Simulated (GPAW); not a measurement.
**Quasiparticle gap of SrGaGeH (P3m1) in GPAW**

Aim: the G0W0 gap of SrGaGeH (P3m1) on LDA, step by step.

Main program and level: GPAW 26.7.0; LDA and many-body steps on it, plane waves.

Most raw output is cut from this account.

### 1. The structure

The structure is trigonal, space group P3m1 (No. 156). The conventional cell has a = 4.250 Å, b = 4.250 Å, c = 5.021 Å, α = 90.00°, β = 90.00°, γ = 120.00°. Nearest to Sr lie 3 H at 2.50 Å. Nearest to Ga lie 1 H at 1.76 Å and 3 Ge at 2.53 Å. Ge has 3 Ga at 2.53 Å nearest. Nearest to H lie 1 Ga at 1.76 Å and 3 Sr at 2.50 Å. Farther neighbours are not listed.

The cell and positions come from the Crystallography Open Database and are kept as given unless a step says otherwise.

### 2. Ground state

This step: GPAW 26.7.0; DFT, LDA, plane waves, PAW.

The ground-state density comes first.

File run.py:

```python
import json
import numpy as np
from gpaw.mpi import world
from ase import Atoms
from gpaw import GPAW, PW, FermiDirac

atoms = Atoms(['Sr', 'Ga', 'Ge', 'H'],
    cell=[[4.2502000000, 0.0000000000, 0.0000000000],
      [-2.1251000000, 3.6807811712, 0.0000000000],
      [0.0000000000, 0.0000000000, 5.0207000000]],
    scaled_positions=[[0.3333333333, 0.6666666667, 0.0000000000],
      [0.0000000000, 0.0000000000, 0.5567000000],
      [0.6666666667, 0.3333333333, 0.4352000000],
      [0.0000000000, 0.0000000000, 0.9067000000]],
    pbc=(True, True, True))
calc = GPAW(mode=PW(600),
    xc='LDA',
    kpts={'size': (6, 6, 6), 'gamma': True},
    occupations=FermiDirac(0.001),
    nbands=-8,
    convergence={'density': 1e-6, 'bands': -3},
    maxiter=100,
    txt='gs.txt')
atoms.calc = calc
res = {'energy': atoms.get_potential_energy()}
kpts = calc.get_ibz_k_points()
res['kpts'] = kpts
res['eigenvalues'] = [calc.get_eigenvalues(kpt=k) for k in range(len(kpts))]
res['n_electrons'] = calc.get_number_of_electrons()
calc.write('gs.gpw')

if world.rank == 0:
    with open('result.json', 'w') as f:
        json.dump(res, f, default=lambda x: x.tolist())
```

Started as:

```sh
$ mpirun -n 4 gpaw python run.py
```

It took 8.4 s on 4 MPI ranks of Arm Neoverse V2, shared host; peak memory 0.72 GiB; 33 s of CPU time.

Numbers from this step:

| Property | Result |
| --- | --- |
| total energy | -16.32 eV |
| gap | 0.2190 eV |
| k of the valence top | 0, 0, 0.5 |
| k of the conduction bottom | 0, 0, 0.5 |
| least direct gap | 0.2190 eV |

The gap is direct, at (0.000, 0.000, 0.500).

### 3. Empty states on the mesh, 3×3×2 mesh, 103 bands

The sums over transitions need many empty states on a uniform mesh; this step solves for them.

File run.py:

```python
import json
import numpy as np
from gpaw.mpi import world
from gpaw import GPAW

calc = GPAW('gs.gpw').fixed_density(kpts={'size': (3, 3, 2), 'gamma': True},
    nbands=120,
    convergence={'bands': 103},
    txt='nscf.txt')
calc.write('full.gpw', mode='all')
res = {}
kpts = calc.get_ibz_k_points()
res['kpts'] = kpts
res['eigenvalues'] = [calc.get_eigenvalues(kpt=k) for k in range(len(kpts))]
res['n_electrons'] = calc.get_number_of_electrons()

if world.rank == 0:
    with open('result.json', 'w') as f:
        json.dump(res, f, default=lambda x: x.tolist())
```

Started as:

```sh
$ mpirun -n 4 gpaw python run.py
```

It took 12 s on 4 MPI ranks; peak memory 0.73 GiB.

This step gave:

```yaml
gap: 0.2190 eV
k_of_the_valence_top: 0, 0, 0.5
k_of_the_conduction_bottom: 0, 0, 0.5
least_direct_gap: 0.2190 eV
k_points_computed: 6
lowest_point_of_the_top_converged_band_above_the_valence_top: 54.8567 eV
```

On this mesh the gap is 0.219 eV.

### 4. Screening and self-energy, 3×3×2 mesh, 93 bands, screening to 65 eV

G0W0 replaces the xc potential by the self-energy, built once from these orbitals. Only a window of levels is corrected, while the sums run over the empty bands that the input names.

This step: G0W0 on LDA, plane waves, PAW.

File run.py:

```python
import json
import numpy as np
from gpaw.mpi import world
from gpaw.response.g0w0 import G0W0

gw = G0W0('full.gpw',
    filename='gw',
    kpts=[0, 1],
    bands=(7, 11),
    ecut=65,
    nbands=93,
    integrate_gamma='WS',
    ppa=True)
gw.calculate()
res = {mode: {k: v for k, v in r.items() if k != 'sigma_eskwn'}
       for mode, r in gw.all_results.items()}

if world.rank == 0:
    with open('result.json', 'w') as f:
        json.dump(res, f, default=lambda x: x.tolist())
```

Started as:

```sh
$ mpirun -n 4 gpaw python run.py
```

It took 9.1 s on 4 MPI ranks; peak memory 1.2 GiB; 36 s of CPU time.

Numbers from this step:

```yaml
g0w0_gap_on_the_points_computed: 1.258 eV
least_direct_g0w0_gap_on_the_computed_points: 1.258 eV
z_at_the_valence_top: 0.7902
z_at_the_conduction_bottom: 0.7895
starting_gap_on_the_mesh: 0.2190 eV
k_of_the_valence_top: 0, 0, 0.5
k_of_the_conduction_bottom: 0, 0, 0.5
```

The gap on the mesh goes from 0.22 eV to 1.26 eV, a correction of +1.04 eV.

Limits: finite bands, cutoff and mesh; no spin-orbit coupling; coarse k mesh. v1 is the top filled band, c1 the lowest empty one. Levels before and after the correction, in eV, zero at the valence-band top of each column:

```csv
,conduction bottom,valence top
Kohn-Sham,0.22,0.00
G0W0,1.26,0.00
```

|  | level | energy (eV) |
| --- | --- | --- |
| Kohn-Sham | (0 0 0.5) v2 | -0.095 |
| Kohn-Sham | (0 0 0.5) v1 | 0.000 |
| Kohn-Sham | (0 0 0.5) c1 | 0.219 |
| Kohn-Sham | (0 0 0.5) c2 | 1.772 |
| G0W0 | (0 0 0.5) v2 | 0.000 |
| G0W0 | (0 0 0.5) v1 | -0.027 |
| G0W0 | (0 0 0.5) c1 | 1.258 |
| G0W0 | (0 0 0.5) c2 | 2.396 |

### 5. Where the time went

Times are wall times on 4 MPI ranks of Arm Neoverse V2, shared host, good to a factor of about two.

| step | time | share | memory (GiB) |
| --- | --- | --- | --- |
| ground state | 8.4 s | 28 % | 0.72 |
| empty states on the mesh | 12 s | 42 % | 0.73 |
| screening and self-energy | 9.1 s | 30 % | 1.2 |

### 6. Results

```yaml
lda_gap: 0.22 eV, direct
g0w0_gap_on_the_mesh: 1.26 eV
gw_settings: 3×3×2 mesh, 93 bands, screening to 65 eV, Godby-Needs plasmon pole
known_limits: not at the basis limit; no spin-orbit coupling; coarse k mesh
```

**Reading.** G0W0 moves the gap on the mesh from 0.22 eV to 1.26 eV (+1.04 eV), with Z of 0.79 and 0.79 at the edges. Only 2 of the mesh's irreducible points were corrected, so a valley elsewhere could overtake. Bands and cutoff are finite, so the gap is not at the basis limit. The miss can reach some tenths of an eV and take either sign; the mesh is an error of its own. These stock PAW sets were not made for GW; the filled d or f shell of Ga and Ge lies in the frozen core, which bears on start and correction. In the G0W0 run levels were corrected at 2 k points alone, so a gap called «on the mesh» is the least over those, and an edge elsewhere would be missed. The 3×3×2 mesh is coarse for this cell, which bears on the long-range parts of exchange and screening. The many-body steps are scalar-relativistic: spin-orbit coupling is not in them.

[Paths, hosts, dates, memory and timing lines, banners, echoed tables and standing remarks are left out of the program output.]

[Logs are printed without paths, hosts, clocks, repeated set-up lines and the standing remarks that a program may print on its own settings, such as how far it seeks lower states.]

[Runs of the session that timed out or met a known fault of the program may be left out.]

[Hosts, paths, dates, database ids (printed as entryN), source tags and the programs' standing remarks are cut or masked in the printed files.]
